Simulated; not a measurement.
# CaTl (Pm-3m): electron–phonon couplings under several functionals

Wanted: frequencies and mean-square deformation potentials of CaTl (Pm-3m) by level of theory.

Method: DFT PBEsol, scalar-relativistic, plane waves, PAW, in the first sound run; inputs show where later runs differ.

This is a report of a sequence of runs, with most program output left out.

## 1. The starting structure

The structure is cubic, space group Pm-3m (No. 221). The conventional cell has a = 3.847 Å, b = 3.847 Å, c = 3.847 Å, α = 90.00°, β = 90.00°, γ = 90.00°. Nearest to Ca lie 8 Tl at 3.33 Å. Tl has 8 Ca at 3.33 Å nearest. Farther neighbours are not listed.

## 2. Relaxing cell and atoms

The structure is brought to rest under this functional.

File input.yaml:

```yaml
crystal:
  lattice:
    - [3.847, 0.0, 0.0]
    - [0.0, 3.847, 0.0]
    - [0.0, 0.0, 3.847]
  atoms:
    - { symbol: Ca, position: [0.0, 0.0, 0.0] }
    - { symbol: Tl, position: [0.5, 0.5, 0.5] }
kpoints:
  mp_grid: { grid: [8, 8, 8] }
hamiltonian:
  xc: pbesol
scf:
  occupations: { method: gaussian, width: 0.1 }
output:
  forces: true
  stress: true
  eigenvalues: true
relax:
  adjacent_minimum: "off"
  f_tol: 0.005
  max_steps: 80
  cell: { stress_tol: 0.05 }
```

Command:

```bash
dft run input.yaml --threads 4 --pin off --max-ram 20480MiB --backend cpu --events-out ev --progress --plain --runs-dir out
```

Run time: 4 s. Hardware: 4 threads of Arm Neoverse N1, shared host; peak memory 0.34 GiB.

Relaxation path:

| step | energy less that of the first step (eV) | largest force component (eV/Å) | pressure (GPa) | volume (Å³) |
| --- | --- | --- | --- | --- |
| 1 | 0.0000 | 0.0000 | -0.61 | 56.93 |
| 2 | -0.0020 | 0.0000 | -0.12 | 56.10 |
| 3 | -0.0021 | 0.0000 | 0.01 | 55.91 |
| 4 | -0.0020 | 0.0000 | 0.00 | 55.91 |

The log counts 1 steps on a newly chosen plane-wave basis, not all of them marked here; energy and pressure can jump at such steps.

| conventional cell, symmetrised | before | after | change |
| --- | --- | --- | --- |
| a (Å) | 3.847 | 3.824 | -0.6 % |
| b (Å) | 3.847 | 3.824 | -0.6 % |
| c (Å) | 3.847 | 3.824 | -0.6 % |
| volume (Å³/atom) | 28.47 | 27.96 | -1.8 % |

Final coordinates:

```xyz
2
Lattice="3.8238 0.0000 0.0000 0.0000 3.8238 0.0000 0.0000 0.0000 3.8238" Properties=species:S:1:pos:R:3 pbc="T T T"
Ca    0.0000    0.0000    0.0000
Tl    1.9119    1.9119    1.9119
```

Numbers from this step:

```yaml
pressure: 0.004819 GPa
volume_per_atom: 27.96 Å³/atom
metallic_on_mesh: yes
gap_on_the_k_mesh: 0 eV
```

The largest force is now zero by symmetry and the largest stress component 0.0048 GPa, small enough for phonons.

## 3. Couplings at the supercell's wavevectors: Gaussian smearing of 0.3 eV

Displaced supercells give the couplings at their own wavevectors under any functional, without linear response.

File input.yaml:

```yaml
crystal:
  lattice:
    - [3.8238453755, 0.0, 0.0]
    - [0.0, 3.8238453755, 0.0]
    - [0.0, 0.0, 3.8238453755]
  atoms:
    - { symbol: Ca, position: [0.0, 0.0, 0.0] }
    - { symbol: Tl, position: [0.5, 0.5, 0.5] }
kpoints:
  mp_grid: { grid: [8, 8, 8] }
hamiltonian:
  xc: pbesol
scf:
  occupations: { method: gaussian, width: 0.3 }
output:
  eigenvalues: true
phonons:
  method: fd
  supercell: [2, 2, 2]
  temperatures: { t_max: 1000, t_step: 50 }
  qpath:
    path:
      - [[0.0, 0.0, 0.0], [0.0, 0.5, 0.0], [0.5, 0.5, 0.0], [0.0, 0.0, 0.0], [0.5, 0.5, 0.5], [0.0, 0.5, 0.0]]
      - [[0.5, 0.5, 0.5], [0.5, 0.5, 0.0]]
    npoints: 10
  commensurate_couplings: { mesh: [16, 16, 16] }
```

The job ended after 68 s (4 threads; peak memory 1.8 GiB).

Numbers from this step:

```yaml
zero_point_energy: 0.03528 eV/cell
share_of_imaginary_modes_in_the_plain_interpolation_between_solved_wavevectors: 0
highest_frequency_solved_or_plainly_interpolated: 174.9 cm⁻¹
debye_temperature_second_moment: 204 K
```

At the supercell's wavevectors; few wavevectors, no converged lambda. Couplings at the supercell's wavevectors:

| channel | q1 | q2 | q3 | star | mode | omega (meV) | lambda, width 0.196 eV | lambda, width 0.393 eV | <D²> (eV/Å)², width 0.196 eV | <D²> (eV/Å)², width 0.393 eV |
| --- | --- | --- | --- | --- | --- | --- | --- | --- | --- | --- |
| 1 | 0 | 0 | 0 | 1 | 4 | 16.74 | 0.03956 | 0.02651 | 0.04407 | 0.05337 |
| 1 | 0 | 0 | 0 | 1 | 5 | 16.74 | 0.03956 | 0.02651 | 0.04407 | 0.05337 |
| 1 | 0 | 0 | 0 | 1 | 6 | 16.74 | 0.03956 | 0.02651 | 0.04407 | 0.05337 |
| 1 | 0 | 0 | 0.5 | 3 | 1 | 6.358 | 1.117 | 0.5979 | 1.364 | 1.152 |
| 1 | 0 | 0 | 0.5 | 3 | 2 | 6.896 | 0.1114 | 0.07888 | 0.16 | 0.1789 |
| 1 | 0 | 0 | 0.5 | 3 | 3 | 6.896 | 0.1114 | 0.07888 | 0.16 | 0.1789 |
| 1 | 0 | 0 | 0.5 | 3 | 4 | 15.85 | 0.004962 | 0.004197 | 0.007378 | 0.009854 |
| 1 | 0 | 0 | 0.5 | 3 | 5 | 15.85 | 0.004962 | 0.004197 | 0.007378 | 0.009854 |
| 1 | 0 | 0 | 0.5 | 3 | 6 | 20.49 | 0.2393 | 0.1703 | 0.5947 | 0.6683 |
| 1 | 0 | 0.5 | 0.5 | 3 | 1 | 3.143 | 1.315 | 1.088 | 0.359 | 0.4055 |
| 1 | 0 | 0.5 | 0.5 | 3 | 2 | 3.143 | 1.315 | 1.088 | 0.359 | 0.4055 |
| 1 | 0 | 0.5 | 0.5 | 3 | 3 | 6.839 | 0.1786 | 0.1289 | 0.2956 | 0.2911 |
| 1 | 0 | 0.5 | 0.5 | 3 | 4 | 13.59 | 0.05272 | 0.03468 | 0.06754 | 0.06068 |
| 1 | 0 | 0.5 | 0.5 | 3 | 5 | 21.69 | 0.1046 | 0.06408 | 0.3612 | 0.3021 |
| 1 | 0 | 0.5 | 0.5 | 3 | 6 | 21.69 | 0.1046 | 0.06408 | 0.3612 | 0.3021 |
| 1 | 0.5 | 0.5 | 0.5 | 1 | 1 | 5.66 | 1.446 | 1.023 | 1.131 | 1.127 |
| 1 | 0.5 | 0.5 | 0.5 | 1 | 2 | 5.66 | 1.446 | 1.023 | 1.131 | 1.127 |
| 1 | 0.5 | 0.5 | 0.5 | 1 | 3 | 5.66 | 1.446 | 1.023 | 1.131 | 1.127 |
| 1 | 0.5 | 0.5 | 0.5 | 1 | 4 | 19.87 | 0.08457 | 0.05037 | 0.16 | 0.1342 |
| 1 | 0.5 | 0.5 | 0.5 | 1 | 5 | 19.87 | 0.08457 | 0.05037 | 0.16 | 0.1342 |
| 1 | 0.5 | 0.5 | 0.5 | 1 | 6 | 19.87 | 0.08457 | 0.05037 | 0.16 | 0.1342 |

At the supercell's wavevectors; few wavevectors, no converged lambda. The same on a denser k mesh:

| channel | q1 | q2 | q3 | star | mode | omega (meV) | lambda, width 0.196 eV | lambda, width 0.393 eV | <D²> (eV/Å)², width 0.196 eV | <D²> (eV/Å)², width 0.393 eV |
| --- | --- | --- | --- | --- | --- | --- | --- | --- | --- | --- |
| 1 | 0 | 0 | 0 | 1 | 4 | 16.74 | 0.01917 | 0.01767 | 0.02649 | 0.04425 |
| 1 | 0 | 0 | 0 | 1 | 5 | 16.74 | 0.01917 | 0.01767 | 0.02649 | 0.04425 |
| 1 | 0 | 0 | 0 | 1 | 6 | 16.74 | 0.01917 | 0.01767 | 0.02649 | 0.04425 |
| 1 | 0 | 0 | 0.5 | 3 | 1 | 6.358 | 0.603 | 0.3222 | 1.725 | 0.9801 |
| 1 | 0 | 0 | 0.5 | 3 | 2 | 6.896 | 0.02307 | 0.04459 | 0.07765 | 0.1596 |
| 1 | 0 | 0 | 0.5 | 3 | 3 | 6.896 | 0.02307 | 0.04459 | 0.07765 | 0.1596 |
| 1 | 0 | 0 | 0.5 | 3 | 4 | 15.85 | 0.001343 | 0.003911 | 0.00468 | 0.01449 |
| 1 | 0 | 0 | 0.5 | 3 | 5 | 15.85 | 0.001343 | 0.003911 | 0.00468 | 0.01449 |
| 1 | 0 | 0 | 0.5 | 3 | 6 | 20.49 | 0.09418 | 0.1247 | 0.5485 | 0.7725 |
| 1 | 0 | 0.5 | 0.5 | 3 | 1 | 3.143 | 0.4713 | 0.6877 | 0.3125 | 0.409 |
| 1 | 0 | 0.5 | 0.5 | 3 | 2 | 3.143 | 0.4713 | 0.6877 | 0.3125 | 0.409 |
| 1 | 0 | 0.5 | 0.5 | 3 | 3 | 6.839 | 0.03768 | 0.05733 | 0.1514 | 0.2066 |
| 1 | 0 | 0.5 | 0.5 | 3 | 4 | 13.59 | 0.00936 | 0.01172 | 0.02912 | 0.0327 |
| 1 | 0 | 0.5 | 0.5 | 3 | 5 | 21.69 | 0.03244 | 0.03489 | 0.2719 | 0.2623 |
| 1 | 0 | 0.5 | 0.5 | 3 | 6 | 21.69 | 0.03244 | 0.03489 | 0.2719 | 0.2623 |
| 1 | 0.5 | 0.5 | 0.5 | 1 | 1 | 5.66 | 0.8473 | 0.6282 | 1.028 | 0.9555 |
| 1 | 0.5 | 0.5 | 0.5 | 1 | 2 | 5.66 | 0.8473 | 0.6282 | 1.028 | 0.9555 |
| 1 | 0.5 | 0.5 | 0.5 | 1 | 3 | 5.66 | 0.8473 | 0.6282 | 1.028 | 0.9555 |
| 1 | 0.5 | 0.5 | 0.5 | 1 | 4 | 19.87 | 0.04247 | 0.03314 | 0.1245 | 0.1219 |
| 1 | 0.5 | 0.5 | 0.5 | 1 | 5 | 19.87 | 0.04247 | 0.03314 | 0.1245 | 0.1219 |
| 1 | 0.5 | 0.5 | 0.5 | 1 | 6 | 19.87 | 0.04247 | 0.03314 | 0.1245 | 0.1219 |

Among the solved wavevectors the lowest mode, translations apart, is 25.3 cm⁻¹, so these are real on this k mesh.

## 4. Couplings at the supercell's wavevectors: HSE06 at the same cell, Gaussian smearing of 0.4 eV

This step: DFT HSE06, scalar-relativistic, plane waves, PAW.

input.yaml, the sections that differ from step 3:

```yaml
kpoints:
  mp_grid: { grid: [6, 6, 6] }
hamiltonian:
  xc: hse06
scf:
  occupations: { method: gaussian, width: 0.4 }
phonons:
  method: fd
  supercell: [2, 2, 2]
  temperatures: { t_max: 1000, t_step: 50 }
  qpath:
    path:
      - [[0.0, 0.0, 0.0], [0.0, 0.5, 0.0], [0.5, 0.5, 0.0], [0.0, 0.0, 0.0], [0.5, 0.5, 0.5], [0.0, 0.5, 0.0]]
      - [[0.5, 0.5, 0.5], [0.5, 0.5, 0.0]]
    npoints: 10
  commensurate_couplings: {}
# crystal, output: as in step 3
```

Elapsed: 13 min, on 4 threads; peak memory 5.9 GiB.

This step gave:

- zero point energy: 0.03866 eV/cell
- highest frequency, solved or plainly interpolated: 190.4 cm⁻¹
- Debye temperature (second moment): 221 K

At the supercell's wavevectors; few wavevectors, no converged lambda. Couplings at the supercell's wavevectors:

| channel | q1 | q2 | q3 | star | mode | omega (meV) | lambda, width 0.262 eV | lambda, width 0.524 eV | <D²> (eV/Å)², width 0.262 eV | <D²> (eV/Å)², width 0.524 eV | hybrid_lambda_w1 | parent_lambda_w1 | hybrid_lambda_w2 | parent_lambda_w2 |
| --- | --- | --- | --- | --- | --- | --- | --- | --- | --- | --- | --- | --- | --- | --- |
| 1 | 0 | 0 | 0 | 1 | 4 | 17.69 | 0.05669 | 0.05504 | 0.1023 | 0.1559 | 0.06611 | 0.04851 | 0.06173 | 0.04663 |
| 1 | 0 | 0 | 0 | 1 | 5 | 17.69 | 0.05669 | 0.05504 | 0.1023 | 0.1559 | 0.06611 | 0.04851 | 0.06173 | 0.04663 |
| 1 | 0 | 0 | 0 | 1 | 6 | 17.69 | 0.05669 | 0.05504 | 0.1023 | 0.1559 | 0.06611 | 0.04851 | 0.06173 | 0.04663 |
| 1 | 0 | 0 | 0.5 | 3 | 1 | 7.59 | 2.32e-4 | 0.02185 | 0.2618 | 0.2978 | 0.00211 | 0.001508 | 0.03948 | 0.02901 |
| 1 | 0 | 0 | 0.5 | 3 | 2 | 7.59 | 2.32e-4 | 0.02185 | 0.2618 | 0.2978 | 0.00211 | 0.001508 | 0.03948 | 0.02901 |
| 1 | 0 | 0 | 0.5 | 3 | 3 | 8.111 | 1.52e-4 | 0.01234 | 0.1965 | 0.1921 | 0.001161 | 7.26e-4 | 0.02969 | 0.01916 |
| 1 | 0 | 0 | 0.5 | 3 | 4 | 16.73 | 3.16e-5 | 0.001785 | 0.03401 | 0.02317 | 2.44e-4 | 2.41e-4 | 0.002984 | 0.002753 |
| 1 | 0 | 0 | 0.5 | 3 | 5 | 16.73 | 3.16e-5 | 0.001785 | 0.03401 | 0.02317 | 2.44e-4 | 2.41e-4 | 0.002984 | 0.002753 |
| 1 | 0 | 0 | 0.5 | 3 | 6 | 23.61 | 9.73e-4 | 0.07363 | 2.087 | 1.904 | 0.008633 | 0.005599 | 0.1274 | 0.0834 |
| 1 | 0 | 0.5 | 0.5 | 3 | 1 | 3.485 | 0.005541 | 0.2806 | 1.029 | 0.8286 | 0.05221 | 0.0325 | 0.541 | 0.3247 |
| 1 | 0 | 0.5 | 0.5 | 3 | 2 | 3.485 | 0.005541 | 0.2806 | 1.029 | 0.8286 | 0.05221 | 0.0325 | 0.541 | 0.3247 |
| 1 | 0 | 0.5 | 0.5 | 3 | 3 | 7.994 | 1.01e-4 | 0.01015 | 0.1319 | 0.2115 | 7.69e-4 | 4.88e-4 | 0.02085 | 0.01323 |
| 1 | 0 | 0.5 | 0.5 | 3 | 4 | 14.67 | 4.78e-12 | 2.59e-4 | 4.14e-9 | 0.003566 | 4.13e-9 | 2.10e-9 | 0.001391 | 0.00119 |
| 1 | 0 | 0.5 | 0.5 | 3 | 5 | 23.27 | 1.41e-4 | 0.008417 | 0.3283 | 0.3121 | 0.001318 | 0.001058 | 0.01823 | 0.01431 |
| 1 | 0 | 0.5 | 0.5 | 3 | 6 | 23.27 | 1.41e-4 | 0.008417 | 0.3283 | 0.3121 | 0.001318 | 0.001058 | 0.01823 | 0.01431 |
| 1 | 0.5 | 0.5 | 0.5 | 1 | 1 | 6.401 | 0.4883 | 0.4253 | 0.6656 | 0.8508 | 0.4932 | 0.3001 | 0.4629 | 0.3003 |
| 1 | 0.5 | 0.5 | 0.5 | 1 | 2 | 6.401 | 0.4883 | 0.4253 | 0.6656 | 0.8508 | 0.4932 | 0.3001 | 0.4629 | 0.3003 |
| 1 | 0.5 | 0.5 | 0.5 | 1 | 3 | 6.401 | 0.4883 | 0.4253 | 0.6656 | 0.8508 | 0.4932 | 0.3001 | 0.4629 | 0.3003 |
| 1 | 0.5 | 0.5 | 0.5 | 1 | 4 | 21.16 | 0.05748 | 0.03669 | 0.1678 | 0.1572 | 0.052 | 0.0384 | 0.03351 | 0.02482 |
| 1 | 0.5 | 0.5 | 0.5 | 1 | 5 | 21.16 | 0.05748 | 0.03669 | 0.1678 | 0.1572 | 0.052 | 0.0384 | 0.03351 | 0.02482 |
| 1 | 0.5 | 0.5 | 0.5 | 1 | 6 | 21.16 | 0.05748 | 0.03669 | 0.1678 | 0.1572 | 0.052 | 0.0384 | 0.03351 | 0.02482 |

Among the solved wavevectors the lowest mode, translations apart, is 28.1 cm⁻¹, so these are real on this k mesh.

## 5. Summary of results

```
phonon run of the rows without a label of their own                             : PBEsol, supercell 2×2×2, k 8×8×8, scattering 16×16×16
softest mode on the q mesh                                                      : 25.3 cm⁻¹ at q = (0, 0.5, 0.5)
highest frequency, solved or plainly interpolated                               : 175 cm⁻¹
mean coupling λ at the supercell's wavevectors, PBEsol, k 8×8×8, width 0.393 eV : 1.92; 1.17 on the denser mesh 16×16×16
mean coupling λ at the supercell's wavevectors, HSE06, k 6×6×6, width 0.524 eV  : 0.507
```

What this shows: Couplings at a small supercell's wavevectors rest on few pairs of levels; they show trends and are no converged coupling constant. These means stand on unlike meshes and widths, so they do not show the effect of the functional; a hybrid run's own comparison with its semilocal parent, in its log and table, does. Spin–orbit coupling, left out here, matters for Tl.

[Logs are printed without paths, hosts, clocks, repeated set-up lines and the standing remarks that a program may print on its own settings, such as how far it seeks lower states.]

[Hosts, paths, dates, database ids (printed as entryN), source tags and the programs' standing remarks are cut or masked in the printed files.]
